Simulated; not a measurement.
**Charge state −2 of Ga_C in C (Fd-3m)**

One charge state (−2) of a substitutional impurity in C (Fd-3m), run in a cell of 128 host atoms with 1 C taken out and 1 Ga put in.

Calculated with an electronic-structure code; plane-wave PAW DFT, PBEsol; relaxation and single points of a defect supercell at fixed charge in a uniform background.

### Step 1. The starting structure

The cell holds 128 atoms: 127 C and 1 Ga. Cell: a = 10.052 Å, b = 10.052 Å, c = 10.052 Å, α = 60.0°, β = 60.0°, γ = 60.0°. It derives from C (space group Fd-3m). Nearest the centre at fractional (0.500, 0.500, 0.500): Ga85 at 0.00 Å, C86 at 1.54 Å, C54 at 1.54 Å, C78 at 1.54 Å, C84 at 1.54 Å, C83 at 2.51 Å, C93 at 2.51 Å, C87 at 2.51 Å. The cell carries charge −2.

The host's dielectric constants go in as inputs: 5.87 for the electrons alone, 5.87 with the ions, from a response run on this crystal (DFPT, PBEsol) at that run's own cell.

The cell's shortest repeat is 10.1 Å.

The run is spin-polarised, with the moment locked to 1 μB.

### Step 2. Relaxation, PBEsol

Random displacements of about 0.05 Å break the site symmetry at the start, so that the relaxation can reach a distorted minimum if there is one. Forces are taken at one point at (¼, ¼, ¼). The cell holds 2 electrons more than the neutral one, with a uniform background that keeps it neutral on the whole. The electron count is odd, so at least one spin is unpaired; this run locks the moment at 1 μB.

qm2_M1.relax/input.yaml reads:

```yaml
crystal:
  lattice:
    - [0.0, 7.107606, 7.107606]
    - [7.107606, 0.0, 7.107606]
    - [7.107606, 7.107606, 0.0]
  atoms:
    - { symbol: C, position: [0.0, 0.0, 0.0] }
    - { symbol: C, position: [0.0625, 0.0625, 0.0625] }
[... 19 atom lines left out ...]
    - { symbol: C, position: [0.0625, 0.5625, 0.5625] }
[... 1 atom line left out ...]
    - { symbol: C, position: [0.0625, 0.5625, 0.8125] }
[... 5 atom lines left out ...]
    - { symbol: C, position: [0.0625, 0.8125, 0.5625] }
[... 15 atom lines left out ...]
    - { symbol: C, position: [0.3125, 0.3125, 0.5625] }
    - { symbol: C, position: [0.25, 0.25, 0.75] }
    - { symbol: C, position: [0.3125, 0.3125, 0.8125] }
[... 3 atom lines left out ...]
    - { symbol: C, position: [0.3125, 0.5625, 0.3125] }
    - { symbol: C, position: [0.25, 0.5, 0.5] }
    - { symbol: C, position: [0.3125, 0.5625, 0.5625] }
    - { symbol: C, position: [0.25, 0.5, 0.75] }
    - { symbol: C, position: [0.3125, 0.5625, 0.8125] }
[... 2 atom lines left out ...]
    - { symbol: C, position: [0.25, 0.75, 0.25] }
    - { symbol: C, position: [0.3125, 0.8125, 0.3125] }
    - { symbol: C, position: [0.25, 0.75, 0.5] }
    - { symbol: C, position: [0.3125, 0.8125, 0.5625] }
    - { symbol: C, position: [0.25, 0.75, 0.75] }
[... 6 atom lines left out ...]
    - { symbol: C, position: [0.5625, 0.0625, 0.5625] }
[... 1 atom line left out ...]
    - { symbol: C, position: [0.5625, 0.0625, 0.8125] }
[... 3 atom lines left out ...]
    - { symbol: C, position: [0.5625, 0.3125, 0.3125] }
    - { symbol: C, position: [0.5, 0.25, 0.5] }
    - { symbol: C, position: [0.5625, 0.3125, 0.5625] }
    - { symbol: C, position: [0.5, 0.25, 0.75] }
    - { symbol: C, position: [0.5625, 0.3125, 0.8125] }
[... 1 atom line left out ...]
    - { symbol: C, position: [0.5625, 0.5625, 0.0625] }
    - { symbol: C, position: [0.5, 0.5, 0.25] }
    - { symbol: C, position: [0.5625, 0.5625, 0.3125] }
    - { symbol: Ga, position: [0.5, 0.5, 0.5] }
    - { symbol: C, position: [0.5625, 0.5625, 0.5625] }
    - { symbol: C, position: [0.5, 0.5, 0.75] }
    - { symbol: C, position: [0.5625, 0.5625, 0.8125] }
[... 1 atom line left out ...]
    - { symbol: C, position: [0.5625, 0.8125, 0.0625] }
    - { symbol: C, position: [0.5, 0.75, 0.25] }
    - { symbol: C, position: [0.5625, 0.8125, 0.3125] }
    - { symbol: C, position: [0.5, 0.75, 0.5] }
    - { symbol: C, position: [0.5625, 0.8125, 0.5625] }
[... 7 atom lines left out ...]
    - { symbol: C, position: [0.8125, 0.0625, 0.5625] }
[... 4 atom lines left out ...]
    - { symbol: C, position: [0.75, 0.25, 0.25] }
    - { symbol: C, position: [0.8125, 0.3125, 0.3125] }
    - { symbol: C, position: [0.75, 0.25, 0.5] }
    - { symbol: C, position: [0.8125, 0.3125, 0.5625] }
    - { symbol: C, position: [0.75, 0.25, 0.75] }
[... 3 atom lines left out ...]
    - { symbol: C, position: [0.75, 0.5, 0.25] }
    - { symbol: C, position: [0.8125, 0.5625, 0.3125] }
    - { symbol: C, position: [0.75, 0.5, 0.5] }
[... 5 atom lines left out ...]
    - { symbol: C, position: [0.75, 0.75, 0.25] }
[... 4 atom lines left out ...]
    - { symbol: C, position: [0.8125, 0.8125, 0.8125] }
  host:
    repeats: [4, 4, 4]
    atoms:
      - { symbol: C, position: [0.0, 0.0, 0.0] }
      - { symbol: C, position: [0.25, 0.25, 0.25] }
total_charge: -2
basis:
  ecutwfc: 420
  xc_grid: 2
hamiltonian:
  xc: pbesol
kpoints:
  mp_grid: { grid: [1, 1, 1], shift: [0.25, 0.25, 0.25] }
magnetization:
  spin_polarized: true
  initial_magnetization: 1
  spin_locking: { lock_magnetization: hard }
scf:
  occupations: { method: fixed }
  max_iter: 60
output:
  forces: true
  charged_corrections:
    epsilon: 5.87
    static_epsilon: 5.87
    defect_position: [0.5, 0.5, 0.5]
relax:
  f_tol: 0.02
  max_steps: 80
  random_displacement: { amplitude: 0.05, seed: 3441 }
checkpoint:
  write: "../qm2_M1.relax.run"
  compress: false
  write_wavefunctions: true
  write_every: 100000
```

Run with:

```bash
$ dft run input.yaml --threads 8 --pin off --max-ram 22609MiB --backend cpu --events-out ev --progress --plain --runs-dir out
```

Numbers of over 12 decimals in the logs are rounded to 6 here.

Log:

```text
[... repeated set-up lines and file paths are left out, and long positions are rounded to six places ...]
Engine: dft, aarch64-unknown-linux-gnu
Pseudopotentials: kind: paw
Pseudopotential: C, paw, valence charge 4, recommended cutoff 420 eV (normal), C.paw
Pseudopotential: Ga, paw, valence charge 13, recommended cutoff 420 eV (normal), Ga.paw
Functional definition: PBEsol
  exchange = pbesol_x
  correlation = pbesol_c
Crystal: 128 atoms, lattice volume = 718.125 Å³
Basis set: ecut = 420 eV, 14163 PW (Γ), exchange–correlation on 144×144×144 points (8 copies of the dense FFT grid, shifted against one another)
Bands: 390, of which v1, the nominal top of the filled ones, is band 262 counted from 1 (261 counted from 0)
Symmetry: 1 space group operations
k-points: 1
Non-local potential: C, projectors of the file, l = 0: 2, l = 1: 2, l = 2: 1
Non-local potential: Ga, projectors of the file, l = 0: 2, l = 1: 2, l = 2: 3, l = 3: 1
PAW form: soft (Blöchl's): semilocal exchange-correlation on the pseudo side does not see the compensation charge
PAW frozen core: C, regenerated for the run's functional, and the local potential with it (the file was generated under x = pbe(κ = 0.804, μ = 0.219515), c = pbe(β = 0.066725))
PAW frozen core: Ga, regenerated for the run's functional, and the local potential with it (the file was generated under x = pbe(κ = 0.804, μ = 0.219515), c = pbe(β = 0.066725))
PAW one-centre angular grid: C, 110 points (default); XC on 64 Gauss nodes
PAW one-centre angular grid: Ga, 590 points (default); XC on 64 Gauss nodes
Initial density: superposition of atomic densities (chi_scale 0.1, normalization cell, long waves kept (reshape's long-wave potential 0.33 eV rms))
Starting moments: Σ|m| = 1 μB on 128 of 128 sites
Initial wavefunctions: pseudopotential atomic-orbital guess
Functional: x = pbesol(κ = 0.804, μ = 0.123457), c = pbesol(β = 0.046)
SCF iter   1: F=—  HF=-35049.858499 eV  |F-HF|=—  |Δ(HF+E_count)|=         —  Δρ=7.32e-2 (↑7.32e-2 ↓7.32e-2)  dr2=1.33e2  dr2_m=2.48e-2  M=1.000 μB ∫|m|=1.001 μB  β_m=0.30  ethr=3.10e-3  ⟨swp⟩=4.0  Hψ=2644  notcnv=0  defer=240
preconditioner: auto → Resta (q_TF=auto, 2.588 Å⁻¹)  ε∞=4.3  [insulator: Δε(μ)=0.186 eV  Ē_g=17.432 eV  n_scr=180 (ndim 8)  ℏωp=31.7 eV  f_vac=0.000  ε∞_Penn≈4.3]
spin=Collinear: Resta preconditioning applied to the charge; magnetization (m = ρ↑ − ρ↓) channel mixes plain (no charge-response kernel on spin).
SCF iter   2: F=—  HF=-35029.392385 eV  |F-HF|=—  |Δ(HF+E_count)|=    2.05e1  Δρ=5.23e-2 (↑5.20e-2 ↓5.23e-2)  dr2=6.25e1  dr2_m=3.09e-3  M=1.000 μB ∫|m|=1.002 μB  β_m=0.63  ethr=3.10e-3  ⟨swp⟩=2.0  Hψ=1312  notcnv=0  defer=240
SCF iter   3: F=—  HF=-35009.064355 eV  |F-HF|=—  |Δ(HF+E_count)|=    2.03e1  Δρ=8.27e-3 (↑8.27e-3 ↓7.73e-3)  dr2=1.83e0  dr2_m=1.05e-2  M=1.000 μB ∫|m|=1.048 μB  β_m=0.61  ethr=3.10e-3  ⟨swp⟩=3.0  Hψ=1092  notcnv=0  defer=245
SCF iter   4: F=—  HF=-35008.528093 eV  |F-HF|=—  |Δ(HF+E_count)|=   5.36e-1  Δρ=3.41e-3 (↑3.41e-3 ↓3.22e-3)  dr2=1.48e-1  dr2_m=3.76e-3  M=1.000 μB ∫|m|=1.050 μB  β_m=0.59  ethr=3.50e-4  ⟨swp⟩=2.0  Hψ=1285  notcnv=0  defer=246
SCF iter   5: F=—  HF=-35008.524869 eV  |F-HF|=—  |Δ(HF+E_count)|=   3.22e-3  Δρ=1.61e-3 (↑1.61e-3 ↓1.46e-3)  dr2=2.72e-2  dr2_m=1.00e-3  M=1.000 μB ∫|m|=1.042 μB  β_m=0.71  ethr=2.82e-5  ⟨swp⟩=3.0  Hψ=1034  notcnv=0  defer=253
SCF iter   6: F=—  HF=-35008.545997 eV  |F-HF|=—  |Δ(HF+E_count)|=   2.11e-2  Δρ=3.86e-4 (↑3.86e-4 ↓3.56e-4)  dr2=2.11e-3  dr2_m=4.43e-5  M=1.000 μB ∫|m|=1.038 μB  β_m=0.74  ethr=5.19e-6  ⟨swp⟩=2.0  Hψ=1021  notcnv=0  defer=253
SCF iter   7: F=—  HF=-35008.546715 eV  |F-HF|=—  |Δ(HF+E_count)|=   7.19e-4  Δρ=6.45e-5 (↑6.45e-5 ↓6.03e-5)  dr2=5.59e-5  dr2_m=1.66e-6  M=1.000 μB ∫|m|=1.038 μB  β_m=0.80  ethr=4.04e-7  ⟨swp⟩=2.5  Hψ=1303  notcnv=0  defer=253
SCF iter   8: F=—  HF=-35008.546766 eV  |F-HF|=—  |Δ(HF+E_count)|=   5.03e-5  Δρ=1.61e-5 (↑1.61e-5 ↓1.45e-5)  dr2=3.28e-6  dr2_m=1.41e-7  M=1.000 μB ∫|m|=1.038 μB  β_m=0.84  ethr=1.91e-9  ⟨swp⟩=4.0  Hψ=1836  notcnv=0
SCF iter   9: F=-35008.546768 eV  HF=-35008.546768 eV  |F-HF|=1.04e-8  |Δ(HF+E_count)|=   2.40e-6  Δρ=4.05e-6 (↑4.05e-6 ↓3.67e-6)  dr2=2.34e-7  dr2_m=7.25e-9  M=1.000 μB ∫|m|=1.038 μB  ethr=6.27e-10  ⟨swp⟩=3.0  Hψ=1756  notcnv=0
SCF 1 converged in 9 iterations: F = -35008.546768 eV  dr2 = 2.34e-7
  greatest PAW one-centre occupation: 0.998 electrons in one spin orbital (limit 2), on the Ga atom at site 84 (counted from 0), in its partial waves of l = 2
relax step   1: F+E_penalty+E_count = -35008.54676811 eV  Δ(F+E_penalty+E_count) = +0.000e0 eV  max|allowed force component| = 1.547e1 eV/Å  Δτ_max = 0.0000 Å  (9 SCF iters, dr2 threshold 1.00e-5 eV, accepted)
[... the SCF cycles and remarks between the steps are left out from here to the last step ...]
relax step   2: F+E_penalty+E_count = -35021.66522037 eV  Δ(F+E_penalty+E_count) = -1.312e1 eV  max|allowed force component| = 6.246e0 eV/Å  Δτ_max = 0.1480 Å  (6 SCF iters, dr2 threshold 1.00e-4 eV, accepted)
relax step   3: F+E_penalty+E_count = -35024.79756156 eV  Δ(F+E_penalty+E_count) = -3.132e0 eV  max|allowed force component| = 4.067e-1 eV/Å  Δτ_max = 0.1217 Å  (6 SCF iters, dr2 threshold 1.00e-4 eV, accepted)
relax step   4: F+E_penalty+E_count = -35024.80594115 eV  Δ(F+E_penalty+E_count) = -8.380e-3 eV  max|allowed force component| = 3.385e-1 eV/Å  Δτ_max = 0.0127 Å  (6 SCF iters, dr2 threshold 1.03e-5 eV, accepted)
relax step   5: F+E_penalty+E_count = -35024.83597597 eV  Δ(F+E_penalty+E_count) = -3.003e-2 eV  max|allowed force component| = 3.744e-2 eV/Å  Δτ_max = 0.0061 Å  (5 SCF iters, dr2 threshold 7.16e-6 eV, accepted)
relax step   6: F+E_penalty+E_count = -35024.83641643 eV  Δ(F+E_penalty+E_count) = -4.405e-4 eV  max|allowed force component| = 1.216e-2 eV/Å  Δτ_max = 0.0009 Å  (6 SCF iters, accepted)
SCF iter   1: F=—  HF=-35024.837242 eV  |F-HF|=—  |Δ(HF+E_count)|=         —  Δρ=4.12e-5 (↑4.12e-5 ↓3.45e-5)  dr2=3.15e-5  dr2_m=1.15e-6  M=1.000 μB ∫|m|=1.038 μB  β_m=0.30  ethr=4.96e-8  ⟨swp⟩=4.0  Hψ=1443  notcnv=0  defer=240
SCF iter   2: F=—  HF=-35024.836468 eV  |F-HF|=—  |Δ(HF+E_count)|=   7.74e-4  Δρ=2.84e-5 (↑2.84e-5 ↓2.35e-5)  dr2=1.31e-5  dr2_m=6.15e-7  M=1.000 μB ∫|m|=1.038 μB  β_m=0.59  ethr=6.03e-9  ⟨swp⟩=1.0  Hψ=796  notcnv=0  defer=240
SCF iter   3: F=—  HF=-35024.836465 eV  |F-HF|=—  |Δ(HF+E_count)|=   3.45e-6  Δρ=4.27e-6 (↑4.27e-6 ↓2.88e-6)  dr2=1.98e-7  dr2_m=2.52e-8  M=1.000 μB ∫|m|=1.038 μB  β_m=0.67  ethr=2.50e-9  ⟨swp⟩=2.0  Hψ=975  notcnv=0  defer=240
iter 4 did not close the SCF: its close was put off for a magnetic moment that had not settled (scf_convergence_deferred on its scf_iter line)
SCF iter   4: F=-35024.836465 eV  HF=-35024.836465 eV  |F-HF|=8.28e-9  |Δ(HF+E_count)|=  2.04e-10  Δρ=1.14e-6 (↑1.14e-6 ↓8.72e-7)  dr2=1.61e-8  dr2_m=1.55e-9  M=1.000 μB ∫|m|=1.038 μB  β_m=0.70  ethr=1.91e-11  ⟨swp⟩=4.0  Hψ=1840  notcnv=0
SCF iter   5: F=-35024.836465 eV  HF=-35024.836465 eV  |F-HF|=4.49e-9  |Δ(HF+E_count)|=  9.90e-10  Δρ=4.46e-7 (↑4.46e-7 ↓4.00e-7)  dr2=2.83e-9  dr2_m=1.34e-10  M=1.000 μB ∫|m|=1.038 μB  ethr=3.07e-12  ⟨swp⟩=2.0  Hψ=1799  notcnv=0
SCF 7 converged in 5 iterations: F = -35024.836465 eV  dr2 = 2.83e-9
relax step   7: F+E_penalty+E_count = -35024.83646474 eV  Δ(F+E_penalty+E_count) = -4.831e-5 eV  max|allowed force component| = 5.935e-3 eV/Å  Δτ_max = 0.0004 Å  (5 SCF iters, accepted)
NSCF: frozen V_eff on 1 k-points
the band table was solved once a step of the walk had ended and its energy, with any forces and stress, was formed, with the checks that follow a solve (3645 applications of the Hamiltonian). They found nothing against the state; [...]
SCF converged after 5 iterations
Magnetization: 1.0000 μB (262.0000 up, 261.0000 down)
Absolute magnetization: 1.0389 μB (∫|ρ↑−ρ↓|, with the PAW one-centre terms)
Spin contamination: 0.0001 ħ² per cell (⟨S²⟩ above its minimum at these occupations)
Per-site moments (μB) at R_I (Å): [(0.000763004, 0.635195), (0.000781272, 0.634867), (0.00114888, 0.634104), [... 125 left out ...]
Free energy (F): -35024.836465 eV
Harris-Foulkes:  -35024.836465 eV  (|F-HF|=4.49e-9)
Internal energy: -35024.836465 eV  (E = F + TS)
E sigma→0 (E₀):  -35024.836465 eV
Fermi energy:    18.054641 (↑ 18.054641, ↓ 14.287576) eV
--- Per-component energies (eV) ---
  E_band       = 2392.028591
  E_kinetic    = 11968.886746
  E_local      = -9621.037511  (includes V_loc(G=0)·N_el)
  E_nonlocal   = 3836.758578
  E_hartree    = 2629.964767
  E_xc         = -6264.372929
  E_vxc        = -7776.052401  (∫ρ·V_xc dr)
  E_paw        = -14063.110436  (= ΣΔE_a)
  E_vpaw       = -1276.459367  (= ΣTr[D̂ρ^β])
  E_aug_tail   = 0.000929  (compensation charges beyond the density's cutoff)
  E_ewald      = -23515.469352
  E_core_change = 3.542742  (= ΣΔE_core)
  E_smearing   = -0.000000  (= −TS)
  E_closure    = 0.000000  (closes the sum)
  E_deformation_potential = -44.103386  (in the stress; not in F)
  Σ components = -35024.836465   (vs F -35024.836465, Δ=0.00e0)
--- Forces (eV/Å), atoms counted from 1 ---
  atom   1  C     -0.00000058    -0.00141096    -0.00121827
  atom   2  C      0.00144381     0.00107954     0.00031061
  [... 51 atoms left out ...]
  atom  54  C     -0.00000012     0.00124601     0.00060310
  [... 22 atoms left out ...]
  atom  77  C     -0.00042644     0.00092824    -0.00000481
  atom  78  C      0.00157398    -0.00122362    -0.00016104
  atom  79  C     -0.00045016     0.00002455     0.00108254
  [... 3 atoms left out ...]
  atom  83  C     -0.00114282     0.00116741    -0.00073208
  atom  84  C      0.00159343     0.00112194    -0.00240578
  atom  85  Ga    -0.00151335     0.00285691     0.00593517
  atom  86  C     -0.00160200    -0.00213219    -0.00412984
  [... 4 atoms left out ...]
  atom  91  C      0.00028030     0.00046635     0.00003814
  [... 1 atom left out ...]
  atom  93  C      0.00062874     0.00106661     0.00100818
  [... 35 atoms left out ...]
  max |Σ_I F_I| component: 3.76e-6 eV/Å
--- Charged-cell corrections in eV (Makov–Payne, q = -2.000 e, ε = 5.870) ---
  F (periodic)     = -35024.836465  (uncorrected; the corrections below are reported, never added to it)
  E_corr1          = +1.582401  (monopole, q²α_M/2εL)
  F Makov-Payne    = -35023.254063  (F + E_corr1; no measured alignment; for a localised charge, not one spread in a band: unchecked)
  no potential alignment in this run, which stands beside a crystal: run the host's input off dft write-host-input, and read the two finished runs by dft place-levels (neither reads a slab, a wire or a sheet, whose cell leaves a vacuum)
--- Band table (eV) ---
  k-point 0 ↑: bands = ["-7.9807", "-7.1140", "-6.5718", "-6.5645", [... 382 left out ...] "24.5756", "24.5931", "24.6308", "24.6379"]
  k-point 0 ↓: bands = ["-7.9658", "-7.0988", "-6.5568", "-6.5502", [... 382 left out ...] "24.5904", "24.6106", "24.6496", "24.6502"]
--- Relaxed structure (7 steps of the walk, 7 accepted, 0 SCFs on fresh bases) ---
  F+E_penalty+E_count = -35024.83646474 eV   max|allowed force component| = 5.935e-3 eV/Å
  atoms:
    - { symbol: C, position: [0.000413, -0.000394, -0.000211] }
    - { symbol: C, position: [0.063058, 0.061946, 0.062428] }
    [... 51 atoms left out ...]
    - { symbol: C, position: [0.283829, 0.571761, 0.571965] }
    [... 22 atoms left out ...]
    - { symbol: C, position: [0.501863, 0.243577, 0.501240] }
    - { symbol: C, position: [0.572741, 0.283123, 0.572112] }
    - { symbol: C, position: [0.502316, 0.242816, 0.752991] }
    [... 3 atoms left out ...]
    - { symbol: C, position: [0.502254, 0.501389, 0.243240] }
    - { symbol: C, position: [0.572588, 0.571759, 0.283225] }
    - { symbol: Ga, position: [0.500333, 0.499657, 0.499750] }
    - { symbol: C, position: [0.572754, 0.571628, 0.572118] }
    [... 4 atoms left out ...]
    - { symbol: C, position: [0.501983, 0.752727, 0.243089] }
    [... 1 atom left out ...]
    - { symbol: C, position: [0.502039, 0.752414, 0.501415] }
    [... 35 atoms left out ...]
```

Wall time 3.1 min (8 threads of Arm Neoverse V2, shared host); peak memory 3.5 GiB; 17 min of CPU time.

Step by step:

| step | energy less that of the first step (eV) | largest force component (eV/Å) |
| --- | --- | --- |
| 1 | 0.0000 | 15.4733 |
| 2 | -13.1185 | 6.2464 |
| 3 | -16.2508 | 0.4067 |
| 4 | -16.2592 | 0.3385 |
| 5 | -16.2892 | 0.0374 |
| 6 | -16.2896 | 0.0122 |
| 7 | -16.2897 | 0.0059 |

The atoms that moved most (Å, from the sites as typed, ahead of the random displacement, the mean shift of all atoms taken out):

| atom | dx | dy | dz | length |
| --- | --- | --- | --- | --- |
| C86 | 0.138 | 0.139 | 0.138 | 0.239 |
| C54 | 0.138 | -0.139 | -0.138 | 0.239 |
| C84 | -0.138 | -0.139 | 0.138 | 0.239 |
| C78 | -0.136 | 0.139 | -0.136 | 0.237 |
| C91 | -0.025 | -0.037 | 0.033 | 0.056 |
| C61 | 0.033 | -0.037 | -0.025 | 0.056 |
| C79 | -0.025 | 0.035 | -0.035 | 0.056 |
| C109 | -0.035 | 0.035 | -0.025 | 0.056 |

The largest force component ends at 0.0059 eV/Å, within the tolerance of 0.02 eV/Å. The energy fell by 16.29 eV, counted from the randomly displaced start.

Neighbours of Ga85 at the end:

| atom | distance (Å) |
| --- | --- |
| C54 | 1.777 |
| C84 | 1.777 |
| C78 | 1.777 |
| C86 | 1.779 |
| C93 | 2.558 |
| C77 | 2.559 |
| C53 | 2.560 |
| C55 | 2.560 |
| C83 | 2.560 |
| C87 | 2.560 |
| C117 | 2.560 |
| C115 | 2.561 |
| C61 | 2.562 |
| C91 | 2.562 |
| C79 | 2.564 |
| C109 | 2.564 |

(Continued in part 2 of 2.)

[Logs are printed without paths, hosts, clocks, repeated set-up lines and the standing remarks that a program may print on its own settings, such as how far it seeks lower states.]

[Hosts, paths, dates, database ids (printed as entryN), source tags and the programs' standing remarks are cut or masked in the printed files.]

[A defect's name tells the site on which it was built; relaxed atoms can leave that site.]

[For some hosts the program warned that the k-mesh of the response run may be too coarse for force constants and the static dielectric constant; such warnings are not shown here.]
